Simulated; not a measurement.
# Charge state +2 of I_N in GaN (F-43m), part 2 of 2

Aim: the structure, spin and electronic states of I_N in GaN (F-43m) with charge +2. The model is a cell of 54 host atoms with 1 N taken out and 1 I put in.

Plane-wave PAW DFT, r2SCAN; relaxation and single points of a defect supercell at fixed charge in a uniform background.

So far: Set-up; Geometry, r2SCAN.

### 3. Single point on the relaxed structure

Level of this step: plane-wave PAW DFT, r2SCAN; single point of a charged defect supercell on the structure relaxed with r2SCAN; PAW set soft_1.

This run also reports how far each state near the gap is spread.

qp2.point/input.yaml

```yaml
crystal:
  checkpoint: "../qp2.relax.run"
  host: checkpoint
total_charge: 2
basis:
  ecutwfc: 500
  xc_grid: 2
hamiltonian:
  xc: r2scan
  pseudopotentials: { kind: paw, paw: { folder: soft_1 } }
kpoints:
  mp_grid: { grid: [2, 2, 2], shift: [0.5, 0.5, 0.5] }
scf:
  occupations: { method: fixed }
  max_iter: 80
output:
  forces: true
  eigenvalues: true
  charged_corrections:
    epsilon: 6.0
    static_epsilon: 10.56
    defect_position: [0.416667, 0.416667, 0.416667]
  eigenstates: { localisation: true }
  populations: true
checkpoint:
  read: "../qp2.relax.run"
  write: "../qp2.point.run"
  compress: false
  write_wavefunctions: false
  write_every: 100000
```

Command:

```bash
> dft run input.yaml --threads 4 --pin off --max-ram 15073MiB --backend cpu --events-out ev --progress --plain --runs-dir out
```

Numbers of over 12 decimals in the logs are rounded to 6 here.

The program printed:

```text
[...]
crystal.checkpoint: the structure is that of <dir>, a `relax` run, at its step 6: its result, under r2scan at a charge of 2 e; 54 atoms read, 0 with a starting moment; crystal.structure_sha256 for this input is
[...]
Crystal: 54 atoms, lattice volume = 614.353 Å³
Basis set: ecut = 500 eV, 15593 PW (Γ), exchange–correlation on 144×144×144 points (8 copies of the dense FFT grid, shifted against one another)
Bands: 302, of which v1, the nominal top of the filled ones, is band 248 counted from 1 (247 counted from 0)
Symmetry: 1 space group operations
[...]
k-points: 4 of 8 (time reversal used)
[...]
SCF iter   1: F=—  HF=-119922.252616 eV  |F-HF|=—  |Δ(HF+E_count)|=         —  Δρ=1.08e-6  dr2=1.01e-8  dr2_τ=1.26e-10  ethr=6.41e-12  ⟨swp⟩=3.0  Hψ=2983  notcnv=0
[...]
SCF iter   2: F=-119922.252616 eV  HF=-119922.252616 eV  |F-HF|=8.73e-11  |Δ(HF+E_count)|=   1.18e-9  Δρ=7.36e-7  dr2=4.73e-9  dr2_τ=5.82e-11  ethr=2.03e-12  ⟨swp⟩=2.0  Hψ=2216  notcnv=0
SCF 1 converged in 2 iterations: F = -119922.252616 eV  dr2 = 4.73e-9
[...]
SCF converged after 2 iterations
Free energy (F): -119922.252616 eV
[...]
Internal energy: -119922.252616 eV  (E = F + TS)
E sigma→0 (E₀):  -119922.252616 eV
Fermi energy:    9.953288 eV
[...]
--- Forces (eV/Å), atoms counted from 1 ---
  atom   1  Ga     0.00065885    -0.00059934     0.00040557
  atom   2  N     -0.00119048    -0.00198347    -0.00206543
  [... 7 atoms left out ...]
  atom  10  N     -0.00122292    -0.00249638    -0.00237643
  [... 1 atom left out ...]
  atom  12  N      0.00224342     0.00131464    -0.00158049
  [... 3 atoms left out ...]
  atom  16  N      0.00202689    -0.00174458     0.00115117
  [... 7 atoms left out ...]
  atom  24  N      0.00111340     0.00253548    -0.00099619
  [... 2 atoms left out ...]
  atom  27  Ga    -0.01057134    -0.00984401    -0.00977551
  atom  28  I      0.00123749     0.00289844     0.00361198
  atom  29  Ga     0.00806761     0.00825289    -0.00850718
  atom  30  N      0.00113236     0.00117812     0.00038619
  [... 2 atoms left out ...]
  atom  33  Ga     0.00774545    -0.00879599     0.00811069
  [... 11 atoms left out ...]
  atom  45  Ga    -0.00767924     0.00767119     0.00821021
  [... 9 atoms left out ...]
  max |Σ_I F_I| component: 4.57e-3 eV/Å
--- Charged-cell corrections in eV (Makov–Payne, q = +2.000 e, ε = 6.000 of the electrons, 10.560 with the ions) ---
[...]
E_corr1          = +1.630788  (monopole, q²α_M/2εL)
  F Makov-Payne    = n/a  (the rows are of the electrons' constant alone; dft place-levels tells what screens the charge)
[...]
--- Band table (eV) ---
[...]
[... further k-points left out ...]
--- Löwdin populations: 54 sites ---
  site symbol       q [e]
     0     Ga     12.1365
     1      N      5.7843
  [... 7 atoms left out ...]
     9      N      5.7928
  [... 1 atom left out ...]
    11      N      5.7930
  [... 3 atoms left out ...]
    15      N      5.7930
  [... 7 atoms left out ...]
    23      N      5.7930
  [... 2 atoms left out ...]
    26     Ga     12.2937
    27      I     16.2504
    28     Ga     12.2934
    29      N      5.7927
  [... 2 atoms left out ...]
    32     Ga     12.2934
  [... 11 atoms left out ...]
    44     Ga     12.2934
  [... 9 atoms left out ...]
  spilling = 0.001696 (of n_electrons = 496.000000)
```

The job ended after 41 s (4 threads of Arm Neoverse V2, shared host; peak memory 4.4 GiB).

States next to the filling edge at the first k-point, on the run's own zero (eigenstates.tsv). The participation number counts the atoms that a state is spread over, of 54; bands count from 0.

```tsv
spin	band	energy (eV)	occupation	participation	largest share on	share
both	242	9.277	2.00	29.1	N42	0.08
both	243	9.277	2.00	29.1	N18	0.08
both	244	9.515	2.00	31.9	N32	0.06
both	245	9.515	2.00	31.9	N44	0.06
both	246	9.953	2.00	35.3	N38	0.04
both	247	9.953	2.00	35.3	N36	0.04
both	248	12.712	0.00	50.1	N2	0.03
both	249	13.943	0.00	27.8	Ga27	0.13
both	250	14.095	0.00	25.2	Ga29	0.13
both	251	14.095	0.00	25.2	Ga33	0.11
both	252	14.491	0.00	45.6	Ga27	0.06
```

Under r2SCAN at the first k-point of a 2×2×2 shifted mesh, the highest filled state is spread over 35 of 54 atoms, and the lowest empty one, 2.76 eV above it, is spread over 50 of 54 atoms.

Valence electrons by atom (Löwdin), nearest atoms first, with the excess over far atoms of the same element, which can also hold differences between inequivalent host sites (the log counts sites from 0):

```tsv
atom	distance from the centre (Å)	electrons	excess
I28	0.01	16.250	-
Ga29	2.44	12.293	0.147
Ga27	2.44	12.294	0.147
Ga33	2.45	12.293	0.147
Ga45	2.45	12.293	0.147
N12	3.22	5.793	0.005
N24	3.22	5.793	0.005
N10	3.23	5.793	0.005
```

From the caveats of place-levels on the r2SCAN run of this state at a 2×2×2 shifted mesh, each cut to its opening words:

- charge +2: it parts from the run at its places by a charge that spreads by about 2.4 Å along one vector (1.3 Å or more is wide), by its potential at epsilon 6, taken for [...]
- charge +2: its alignment with the host at atomic sites is doubtful: the mean over the far sites moves by -0.1727 eV from their farther parts to their nearer, more than [...]

### 4. Results

* charge: +2
* total moment: none, the run has no spin polarisation
* energy gained in the first finished relaxation of this state as set up: 15.71 eV, from the randomly displaced start
* largest displacement from the ideal sites: 0.50 Å
* neighbours of I28: Ga 2.44, Ga 2.45, Ga 2.45, Ga 2.45, N 3.23, N 3.23, N 3.23, N 3.23, N 3.23, N 3.23, N 3.23, N 3.23, N 3.23, N 3.23 Å
* move of I28 off its site: 0.00 Å
* highest filled state at the first k-point: spread over 35 of 54 atoms
* lowest empty state at the first k-point: 2.76 eV above it, spread over 50 of 54 atoms

**Reading.** At charge +2 the cell relaxes by 15.71 eV from its start (a figure that depends in part on that start) in its first finished relaxation; after the last one (r2SCAN) atoms stand up to 0.50 Å from the ideal sites; at the first k-point the highest filled state is spread over 35 of 54 atoms and the lowest empty one lies 2.76 eV above it. place-levels (r2SCAN) holds charge +2 at 0 μB, and puts (+2/+1) at 2.52 eV above the valence top, with a gap of 2.17 eV. The energy fell by 15.706 eV from the randomly displaced start; against the sites as typed, Ga27 ends farthest off, by 0.50 Å, once the mean shift is taken out. Against a neutral run at the same places, place-levels reads the difference in charge as wide (2.40 Å where it is widest against the cell, wide from 1.35 Å); the carrier so read can be that of either run. What this leaves open: r2SCAN makes the gap too small and tends to spread out bound carriers; spin–orbit coupling, which can matter with heavy atoms, is left out.

[Logs are printed without paths, hosts, clocks, repeated set-up lines and the standing remarks that a program may print on its own settings, such as how far it seeks lower states.]

[Hosts, paths, dates, database ids (printed as entryN), source tags and the programs' standing remarks are cut or masked in the printed files.]

[A defect's name tells the site on which it was built; relaxed atoms can leave that site.]

[For some hosts the program warned that the k-mesh of the response run may be too coarse for force constants and the static dielectric constant; such warnings are not shown here.]
